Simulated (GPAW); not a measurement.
# Optical response of B2W

Aim: the dielectric function of B2W, and the optical constants that follow from it.

Calculated with GPAW 26.7.0; DFT, PBE, plane-wave PAW (GPAW data sets), scalar-relativistic, RPA, optical limit.

**1. The starting structure**

Symmetry: P6/mmm, No. 191, hexagonal system. Conventional cell: a = 3.020 Å, b = 3.020 Å, c = 3.050 Å, α = 90.00°, β = 90.00°, γ = 120.00°. W has 12 B at 2.32 Å nearest. Nearest to B lie 3 B at 1.74 Å and 6 W at 2.32 Å. Farther neighbours are not listed.

**2. Ground state**

First the ground state: is it a metal or has it a gap?

This step: DFT, PBE, plane-wave PAW (GPAW data sets), scalar-relativistic, ground state (GPAW 26.7.0).

The input, gs.py:

```python
from ase import Atoms
from ase.dft.bandgap import bandgap
from gpaw import GPAW, PW, FermiDirac

atoms = Atoms(['W', 'B', 'B'],
              cell=[[3.02000000, 0.00000000, 0.00000000],
                    [-1.51000000, 2.61539672, 0.00000000],
                    [0.00000000, 0.00000000, 3.05000000]],
              scaled_positions=[[0.00000000, 0.00000000, 0.00000000],
                                [0.66666667, 0.33333333, 0.50000000],
                                [0.33333333, 0.66666667, 0.50000000]],
              pbc=[True, True, True])
atoms.calc = GPAW(mode=PW(400), xc='PBE', kpts={'size': (9, 9, 7), 'gamma': True},
                  occupations=FermiDirac(0.05), maxiter=150, txt='gs.txt')
print('energy (eV)', atoms.get_potential_energy())
print('Fermi level (eV)', atoms.calc.get_fermi_level())
print('valence electrons', atoms.calc.get_number_of_electrons())
print('gap (eV)', bandgap(atoms.calc, output=None)[0])
print('direct gap (eV)', bandgap(atoms.calc, direct=True, output=None)[0])
atoms.calc.write('gs.gpw')
```

Launch:

```
> OMP_NUM_THREADS=1 python gs.py
```

Numbers of over 12 decimals in the logs are rounded to 6 here.

The program printed:

```text
__  _  _
 | _ |_)|_||  |
 |__||  | ||/\| - 26.7.0

Versions:
  Python: 3.12.14
  ASE:    3.29.0
  Numpy:  2.5.5
  Scipy:  1.18.1
  Libxc:  7.0.0

Input parameters:
  mode=PW(ecut=400.0),
  kpts=MonkhorstPack(size=(9, 9, 7), gamma=True),
  maxiter=150,
  occupations=Occupations(name='fermi-dirac', width=0.05, fixmagmom=False),
  xc=XC(name='PBE')

Diagonalizing LCAO Hamiltonian
Converting LCAO to pw mode

         B
            B

       W

Atoms  # Å, Bohr magnetons
|   | symbol |         x |        y |        z |    initial magnetic moments |
| 0 |      W |  0.000000 | 0.000000 | 0.000000 | ( 0.0000,  0.0000,  0.0000) |
| 1 |      B |  1.510000 | 0.871799 | 1.525000 | ( 0.0000,  0.0000,  0.0000) |
| 2 |      B | -0.000000 | 1.743598 | 1.525000 | ( 0.0000,  0.0000,  0.0000) |

Unit cell  # Å
| periodic |         x |        y |        z |  lengths |     angles |
|      yes |  3.020000 | 0.000000 | 0.000000 | 3.020000 |  90.000000 |
|      yes | -1.510000 | 2.615397 | 0.000000 | 3.020000 |  90.000000 |
|      yes |  0.000000 | 0.000000 | 3.050000 | 3.050000 | 120.000000 |

Number of symmetries: 24
Symmetry operations  # r_c * U_cc + t_c -> r_c
|    | kind |            matrix            |
|  0 |  σ   |  1, 1, 0,  0,-1, 0,  0, 0, 1 |
|  1 |  C2  |  1, 1, 0,  0,-1, 0,  0, 0,-1 |
|  2 |  C6  |  1, 1, 0, -1, 0, 0,  0, 0, 1 |
|  3 |  S6  |  1, 1, 0, -1, 0, 0,  0, 0,-1 |
|  4 |  E   |  1, 0, 0,  0, 1, 0,  0, 0, 1 |
|  5 |  σ   |  1, 0, 0,  0, 1, 0,  0, 0,-1 |
|  6 |  σ   |  1, 0, 0, -1,-1, 0,  0, 0, 1 |
|  7 |  C2  |  1, 0, 0, -1,-1, 0,  0, 0,-1 |
|  8 |  σ   |  0, 1, 0,  1, 0, 0,  0, 0, 1 |
|  9 |  C2  |  0, 1, 0,  1, 0, 0,  0, 0,-1 |
| 10 |  C3  |  0, 1, 0, -1,-1, 0,  0, 0, 1 |
| 11 |  S3  |  0, 1, 0, -1,-1, 0,  0, 0,-1 |
| 12 |  C6  |  0,-1, 0,  1, 1, 0,  0, 0, 1 |
| 13 |  S6  |  0,-1, 0,  1, 1, 0,  0, 0,-1 |
| 14 |  σ   |  0,-1, 0, -1, 0, 0,  0, 0, 1 |
| 15 |  C2  |  0,-1, 0, -1, 0, 0,  0, 0,-1 |
| 16 |  σ   | -1, 0, 0,  1, 1, 0,  0, 0, 1 |
| 17 |  C2  | -1, 0, 0,  1, 1, 0,  0, 0,-1 |
| 18 |  C2  | -1, 0, 0,  0,-1, 0,  0, 0, 1 |
| 19 |  i   | -1, 0, 0,  0,-1, 0,  0, 0,-1 |
| 20 |  C3  | -1,-1, 0,  1, 0, 0,  0, 0, 1 |
| 21 |  S3  | -1,-1, 0,  1, 0, 0,  0, 0,-1 |
| 22 |  σ   | -1,-1, 0,  0, 1, 0,  0, 0, 1 |
| 23 |  C2  | -1,-1, 0,  0, 1, 0,  0, 0,-1 |

BZ-sampling:
  Number of BZ points: 567
  Number of IBZ points: 48

  Monkhorst-Pack size: [9, 9, 7]
  Monkhorst-Pack shift: [0, 0, 0]

K-points  # in reciprocal-cell coordinates
|     |                                coordinates |     weight |
|   0 | (  0.00000000,   0.00000000,   0.00000000) | 0.00176367 |
|   1 | (  0.00000000,   0.00000000,   0.14285714) | 0.00352734 |
|   2 | (  0.00000000,   0.00000000,   0.28571429) | 0.00352734 |
|   3 | (  0.00000000,   0.00000000,   0.42857143) | 0.00352734 |
|   4 | (  0.11111111,   0.00000000,   0.00000000) | 0.01058201 |
|   5 | (  0.11111111,   0.00000000,   0.14285714) | 0.02116402 |
|   6 | (  0.11111111,   0.00000000,   0.28571429) | 0.02116402 |
|   7 | (  0.11111111,   0.00000000,   0.42857143) | 0.02116402 |
|   8 | (  0.22222222,  -0.11111111,   0.00000000) | 0.01058201 |
|   9 | (  0.22222222,  -0.11111111,   0.14285714) | 0.02116402 |
| ... |                                            |            |
|  47 | (  0.44444444,   0.44444444,   0.42857143) | 0.02116402 |

Plane wave coefficients: 453
Cutoff: 400.0 eV

Spin-components: 1 (collinear spins)
Bands:           16
Projectors:      16
Spin-degeneracy: 2
Datatype:        complex128

Parallelization:
  kpt:    1
  domain: 1
  band:   1

Density:
  Valence electrons: 20.0
  Components: 1
  Grid points: [14 14 15]
  Charge: 0.0  # |e|

Potential:
  Grid points: [14 14 15]

species:
  W:
    name:    Tungsten
    id:
    Z:       74.0
    valence: 14
    core:    60
    charge:  0.0  # [|e|]
    compensation charges:
      type: gauss
      rc: 0.40  # [Å]
      lmax: 2
    cutoffs:
      filter: 2.36  # [Å]
      core: 3.02  # [Å]
    projectors
    | kind |    occ | energy [eV] | rcut [Å] |
    |   5s |  2.000 |     -78.830 |    1.344 |
    |   6s |  2.000 |      -5.697 |    1.344 |
    |   5p |  6.000 |     -43.233 |    1.355 |
    |   6p |  0.000 |      -1.367 |    1.355 |
    |   5d |  4.000 |      -4.494 |    1.228 |
    |    d |        |      22.717 |    1.228 |

    Using partial waves for W as LCAO basis

  B:
    name:    Boron
    id:
    Z:       5.0
    valence: 3
    core:    2
    charge:  0.0  # [|e|]
    compensation charges:
      type: gauss
      rc: 0.20  # [Å]
      lmax: 2
    cutoffs:
      filter: 1.14  # [Å]
      core: 1.38  # [Å]
    projectors
    | kind |    occ | energy [eV] | rcut [Å] |
    |   2s |  2.000 |      -9.443 |    0.635 |
    |   2p |  1.000 |      -3.606 |    0.635 |
    |    s |        |      17.768 |    0.635 |
    |    p |        |      23.605 |    0.635 |
    |    d |        |       0.000 |    0.635 |

    Using partial waves for B as LCAO basis

Reference energy: -440110.650790  # eV

eigensolver:
  PPCG
  Converge bands: occupied
  niter=2

density mixing:
  MSR1-Mixer
  Pratt-step length: 0.05
  Maximum mixing coefficient: 0.75
  Old densities: 10
  SVD Regularization: 0.005
  Good broyden scale: 1.0
  Trust region scale: 1.0
  Backstep threshold: 4.0
  History deletion threshold: 6.0
  Fourier metric: weight=20.0, sigma=0.015

occupation numbers:
  Fermi-Dirac:
    width: 0.0500  # eV

poisson solver:
  ecut: 3200.0  # eV

xc functional:
  name: PBE with 2 nearest neighbor stencil

convergence criteria:
- Maximum [total energy] change in last 3 cyles: 0.0005 eV / valence electron
- Maximum integral of absolute [dens]ity change: 0.0001 electrons / valence electron
- Maximum integral of absolute [eigenst]ate change: 4e-08 eV^2 / valence electron
maximum number of iterations: 150

SCF iterations
|iter     |      energy | eigst |  dens |
|iter:   1||  -26.500073 | +0.28 |       |
|iter:   2||  -26.010224 | -1.98 | -0.94 |
|iter:   3||  -24.837956 | -0.67 | -1.01 |
|iter:   4||  -24.848508 | -2.81 | -1.82 |
|iter:   5||  -24.860283 | -3.50 | -2.09 |
|iter:   6||  -24.860502 | -5.27 | -3.06 |
|iter:   7||  -24.860524c| -6.04 | -3.58 |
|iter:   8||  -24.860524c| -8.05c| -4.49c|

Converged in 8 steps
SCF loop duration: 4.495 s (0.562 s/step)
Energy contributions relative to reference atoms: (reference = -440110.650790)

Energy contributions:
  Kinetic:          41.032619
  Coulomb:         -34.098143
  Zero:             -0.007270
  External:          0.000000
  Xc:              -31.783425
  Entropy:          -0.008610
  Spinorbit:         0.000000
  ----------------------------
  Free energy:     -24.864829
  Extrapolated:    -24.860524

dipole moment: (-5.593713, -9.688595, -11.298559)  # |e|*Ang

Fermi level: 17.236
Eigenvalues  # (at kpt = [0.000, 0.000, 0.000])
| band index |      eig [eV] | occ [0-2] |
|          0 |       -57.760 |     2.000 |
|          1 |       -22.381 |     2.000 |
|          2 |       -22.104 |     2.000 |
|          3 |       -22.104 |     2.000 |
|          4 |         0.411 |     2.000 |
|          5 |        10.898 |     2.000 |
|          6 |        10.898 |     2.000 |
|          7 |        11.000 |     2.000 |
|          8 |        13.418 |     2.000 |
|          9 |        17.589 |     0.002 |
|         10 |        17.589 |     0.002 |
|         11 |        20.556 |     0.000 |
|         12 |        20.556 |     0.000 |
|         13 |        20.656 |     0.000 |
|         14 |        20.656 |     0.000 |
|         15 |        20.886 |     0.000 |

No gap
No difference between direct/indirect transitions

--- standard output ---
energy (eV) -24.860524
Fermi level (eV) 17.235627
valence electrons 20.0
gap (eV) 0.0
direct gap (eV) 0.0
```

Run time: 6.2 s. Hardware: 1 thread of Arm Neoverse V2, shared host; peak memory 0.13 GiB.

Read-outs, printed or worked out from the files:

| Quantity | Value |
| --- | --- |
| energy | -24.86 eV |
| Fermi energy | 17.24 eV |
| electrons | 20 |

There are states at the Fermi level within the smearing, so the occupations stay smeared and the carriers get a Drude term.

**3. Bands for the response**

The response needs many more empty bands than the density does.

This step: DFT, PBE, plane-wave PAW (GPAW data sets), scalar-relativistic, bands at fixed density (GPAW 26.7.0).

The input, nscf.py:

```python
from ase.dft.bandgap import bandgap
from gpaw import GPAW, FermiDirac

calc = GPAW('gs.gpw').fixed_density(kpts={'size': (18, 18, 18), 'gamma': True}, nbands=29, convergence={'bands': 23},
                                    occupations=FermiDirac(0.05), txt='nscf.txt')
print('gap (eV)', bandgap(calc, output=None)[0])
print('direct gap (eV)', bandgap(calc, direct=True, output=None)[0])
calc.write('full.gpw', mode='all')
```

Launch:

```
> OMP_NUM_THREADS=1 python nscf.py
```

The program printed:

```text
Diagonalizing LCAO Hamiltonian
Converting LCAO to pw mode
convergence criteria:
- Maximum integral of absolute [eigenst]ate change: 4e-08 eV^2 / valence electron
maximum number of iterations: 150

SCF iterations
|iter     |      energy | eigst |  dens |
|iter:   1||             | +1.93 |       |
|iter:   2||             | +0.09 |       |
|iter:   3||             | -1.75 |       |
|iter:   4||             | -3.52 |       |
|iter:   5||             | -5.35 |       |
|iter:   6||             | -7.09 |       |
|iter:   7||             | -8.01c|       |
SCF steps: 7
  __  _  _
 | _ |_)|_||  |
 |__||  | ||/\| - 26.7.0

Versions:
  Python: 3.12.14
  ASE:    3.29.0
  Numpy:  2.5.5
  Scipy:  1.18.1
  Libxc:  7.0.0

Input parameters:
  mode=PW(ecut=400.0),
  convergence={'bands': 23},
  gpts=array([14, 14, 15]),
  kpts=MonkhorstPack(size=(18, 18, 18), gamma=True),
  maxiter=150,
  nbands=29,
  occupations=Occupations(name='fermi-dirac', width=0.05, fixmagmom=False),
  parallel={},
  xc=XC(name='PBE')

--- standard output ---
gap (eV) 0.0
direct gap (eV) 0.0
```

It took 53 s on 1 thread; peak memory 0.25 GiB.

**4. Dielectric function, RPA**

Transitions between filled and empty bands, summed over the zone, give the optical response, so mesh, band count and broadening shape it.

The induced potential is part of this response.

This step: DFT, PBE, plane-wave PAW (GPAW data sets), scalar-relativistic, RPA, optical limit (GPAW 26.7.0).

The input, df.py:

```python
from gpaw.response.df import DielectricFunction

df = DielectricFunction('full.gpw', frequencies={'type': 'nonlinear', 'domega0': 0.03, 'omega2': 8},
                        ecut=50,
                        eta=0.05,
                        nbands=23,
                        rate=0.05,
                        txt='df.txt')
for direction in ['x', 'z']:
    df.get_dielectric_function(xc='RPA', direction=direction, filename=f'df_{direction}.csv')
```

Launch:

```
> OMP_NUM_THREADS=1 python df.py
```

The program printed:

```text
Using integrator: PointIntegrator
NonLinearFrequencyDescriptor(from 0.000 to 105.287 eV, 545 points)
Nonperiodic BCs:  [False False False]
Using integrator: PointIntegrator
NonLinearFrequencyDescriptor(from 0.000 to 105.287 eV, 545 points)
Nonperiodic BCs:  [False False False]
Using integrator: PointIntegrator

Calculating chi0 body with:
    Ground state adapter containing:
    Number of spins: 1
    Number of kpoints: 5832
    Number of irreducible kpoints: 370
    Number of completely occupied states: 9
    Number of partially occupied states: 13

    Linear response parametrization:
    q_c: [0.0, 0.0, 0.0]
    Number of frequency points: 545
    Planewave cutoff: 50.0
    Number of bands: 23
    Number of planewaves: 21
    Broadening (eta): 0.05

Integrating chi0 body.

Symmetries of q_c:
    Direct symmetries (Uq -> q): 24
    Indirect symmetries (TUq -> q): 0
In total 24 allowed symmetries.

370 groups of equivalent kpoints. 93.655693% reduction.

Integral kind: spectral function

Calculating chi0 optical extensions with:
    Ground state adapter containing:
    Number of spins: 1
    Number of kpoints: 5832
    Number of irreducible kpoints: 370
    Number of completely occupied states: 9
    Number of partially occupied states: 13

    Linear response parametrization:
    Number of frequency points: 545
    Planewave cutoff: 50.0
    Number of bands: 23
    Number of planewaves: 21
    Broadening (eta): 0.05
Integrating chi0 head and wings.

Symmetries of q_c:
    Direct symmetries (Uq -> q): 24
    Indirect symmetries (TUq -> q): 0
In total 24 allowed symmetries.

370 groups of equivalent kpoints. 93.655693% reduction.

Integral kind: spectral function wings

Calculating drude chi0 with:
    Number of frequency points:545
    Plasma frequency decay rate: 0.05 eV

    Ground state adapter containing:
    Number of spins: 1
    Number of kpoints: 5832
    Number of irreducible kpoints: 370
    Number of completely occupied states: 9
    Number of partially occupied states: 13

Symmetries of q_c:
    Direct symmetries (Uq -> q): 24
    Indirect symmetries (TUq -> q): 0
In total 24 allowed symmetries.

370 groups of equivalent kpoints. 93.655693% reduction.

Integral kind: intraband
Plasma frequency:
[[ 7.74-0.j  0.  +0.j  0.  +0.j]
 [ 0.  +0.j  7.74-0.j  0.  +0.j]
 [ 0.  +0.j  0.  +0.j 10.12-0.j]]
```

The job ended after 14 s (1 thread; peak memory 0.24 GiB).

The Im ε has structure finer than the step of the table below, so its rows give means over 0.5 eV, whole bins alone (the curve runs from 0.305 to 25.0 eV). Peaks (eV: height): E ∥ x 0.75: 125; E ∥ z 1.38: 53.2, 1.84: 45.4, 2.24: 30.9.

Sum at mesh points, not converged in k. Im ε against photon energy; means over each step:

| photon energy (eV) | E ∥ x | E ∥ z |
| --- | --- | --- |
| 1.0 | 55.5 | 49.4 |
| 1.5 | 35.1 | 40.1 |
| 2.0 | 24.7 | 32.4 |
| 2.5 | 16.5 | 22.6 |
| 3.0 | 9.75 | 12.9 |
| 3.5 | 8.86 | 8.69 |
| 4.0 | 4.36 | 4.62 |
| 4.5 | 3.63 | 5.18 |
| 5.0 | 3.10 | 4.18 |
| 5.5 | 3.21 | 5.23 |
| 6.0 | 5.00 | 6.03 |
| 6.5 | 7.65 | 6.33 |
| 7.0 | 8.96 | 7.65 |
| 7.5 | 10.1 | 6.36 |
| 8.0 | 10.0 | 7.34 |
| 8.5 | 9.00 | 6.56 |
| 9.0 | 11.0 | 7.44 |
| 9.5 | 9.01 | 6.72 |
| 10.0 | 8.48 | 5.90 |
| 10.5 | 8.66 | 5.73 |
| 11.0 | 7.03 | 6.20 |
| 11.5 | 6.57 | 7.65 |
| 12.0 | 5.11 | 6.46 |
| 12.5 | 4.47 | 6.42 |
| 13.0 | 3.82 | 4.47 |
| 13.5 | 3.17 | 2.78 |
| 14.0 | 2.87 | 2.64 |
| 14.5 | 2.51 | 2.44 |
| 15.0 | 2.02 | 1.97 |
| 15.5 | 2.14 | 1.62 |
| 16.0 | 1.84 | 1.39 |
| 16.5 | 1.44 | 1.18 |
| 17.0 | 1.29 | 1.25 |
| 17.5 | 1.14 | 0.995 |
| 18.0 | 0.878 | 0.921 |
| 18.5 | 1.00 | 1.02 |
| 19.0 | 0.749 | 0.670 |
| 19.5 | 0.833 | 0.740 |
| 20.0 | 0.778 | 0.758 |
| 20.5 | 0.741 | 0.608 |
| 21.0 | 0.626 | 0.607 |
| 21.5 | 0.564 | 0.635 |
| 22.0 | 0.497 | 0.590 |
| 22.5 | 0.399 | 0.451 |
| 23.0 | 0.453 | 0.492 |
| 23.5 | 0.449 | 0.501 |
| 24.0 | 0.421 | 0.491 |
| 24.5 | 0.377 | 0.439 |

(Continued in part 2 of 2.)

[Machine, clock and banner lines and Python warnings are left out of the logs.]

[Logs are printed without paths, hosts, clocks, repeated set-up lines and the standing remarks that a program may print on its own settings, such as how far it seeks lower states.]

[Hosts, paths, dates, database ids (printed as entryN), source tags and the programs' standing remarks are cut or masked in the printed files.]
